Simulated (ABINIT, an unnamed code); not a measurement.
K2Te (Fm-3m), treated twice.

The database entry behind the starting cell differs from later determinations by our own check (0.1 to 0.3 % short, probably kX units), so it need not match the best structure at ambient conditions.

Symmetry: Fm-3m, No. 225, cubic system. The conventional cell has a = 8.152 Å, b = 8.152 Å, c = 8.152 Å, α = 90.00°, β = 90.00°, γ = 90.00°. Nearest to K lie 4 Te at 3.53 Å. Nearest to Te lie 8 K at 3.53 Å. Farther neighbours and most contacts between anions are not listed.

```xyz
3
Lattice="0.0000 4.0760 4.0760 4.0760 0.0000 4.0760 4.0760 4.0760 0.0000" Properties=species:S:1:pos:R:3 pbc="T T T"
K     2.0380    2.0380    2.0380
K     6.1140    6.1140    6.1140
Te    0.0000    0.0000    0.0000
```

The cell and positions come from the Crystallography Open Database and are kept as given unless a step says otherwise. Spin-orbit coupling is left out unless a run names it.

The first (ABINIT, G0W0 on LDA, norm-conserving files, 2×2×2 mesh, 110 bands, screening to 114.3 eV, Godby-Needs plasmon pole) moved the gap on the mesh from 1.96 eV to 3.22 eV.

**Question.** What gap does the second give (ABINIT, G0W0 on LDA, norm-conserving files, 2×2×2 mesh, 241 bands, screening to 176.9 eV, Godby-Needs plasmon pole)?

3.35 eV, that is +0.13 eV from the first. More bands and a higher cutoff deepen the correlation part, unequally for the two edges.

In the G0W0 run levels were corrected at 2 k points alone, so a gap called «on the mesh» is the least over those, and an edge elsewhere would be missed.

The 2×2×2 mesh is coarse for this cell, which bears on the long-range parts of exchange and screening.

Measured cost of this study's runs, whether or not they are used above (ABINIT, LDA, K2Te, 3 atoms, cutoff 39 Ha), on shared hosts:

| run | k-mesh | bands | screening cutoff | frequencies | hardware | wall time |
| --- | --- | --- | --- | --- | --- | --- |
| SCF | 4×4×4 | – | – | – | 4 MPI ranks of Intel Xeon Platinum 8259CL at 2.50GHz (Skylake/Cascade Lake) | 47 s |
| states at fixed density | 2×2×2 | 265 | – | – | 3 MPI ranks of Intel Xeon Platinum 8259CL at 2.50GHz (Skylake/Cascade Lake) | 4.1 min |
| screening | 2×2×2 | 110 | 4.2 Ha | plasmon pole | 4 MPI ranks of Intel Xeon Platinum 8259CL at 2.50GHz (Skylake/Cascade Lake) | 22 s |
| G0W0 self-energy | 2×2×2 | 110 | 4.2 Ha | plasmon pole | 4 MPI ranks of Intel Xeon Platinum 8259CL at 2.50GHz (Skylake/Cascade Lake) | 14 s |
| screening | 2×2×2 | 241 | 6.5 Ha | plasmon pole | 4 MPI ranks of Intel Xeon Platinum 8259CL at 2.50GHz (Skylake/Cascade Lake) | 66 s |
| G0W0 self-energy | 2×2×2 | 241 | 6.5 Ha | plasmon pole | 4 MPI ranks of Intel Xeon Platinum 8259CL at 2.50GHz (Skylake/Cascade Lake) | 69 s |

Each time is that of one step. Some steps read the files of earlier runs, which need not all be listed here.

[Paths, hosts, dates, memory and timing lines, banners, echoed tables and standing remarks are left out of the program output.]

[Logs are printed without paths, hosts, clocks, repeated set-up lines and the standing remarks that a program may print on its own settings, such as how far it seeks lower states.]

[Runs of the session that timed out or met a known fault of the program may be left out.]

[Hosts, paths, dates, database ids (printed as entryN), source tags and the programs' standing remarks are cut or masked in the printed files.]

[G0W0 gaps are taken among the corrected bands and points alone; a level outside them can change the order at an edge.]

[Where the unnamed code stands beside ABINIT at settings called matched, ABINIT's density can come from a denser mesh and the files from another edition; pairs whose starting gaps differed by over 0.03 eV were left out, so agreement reads better than it is.]
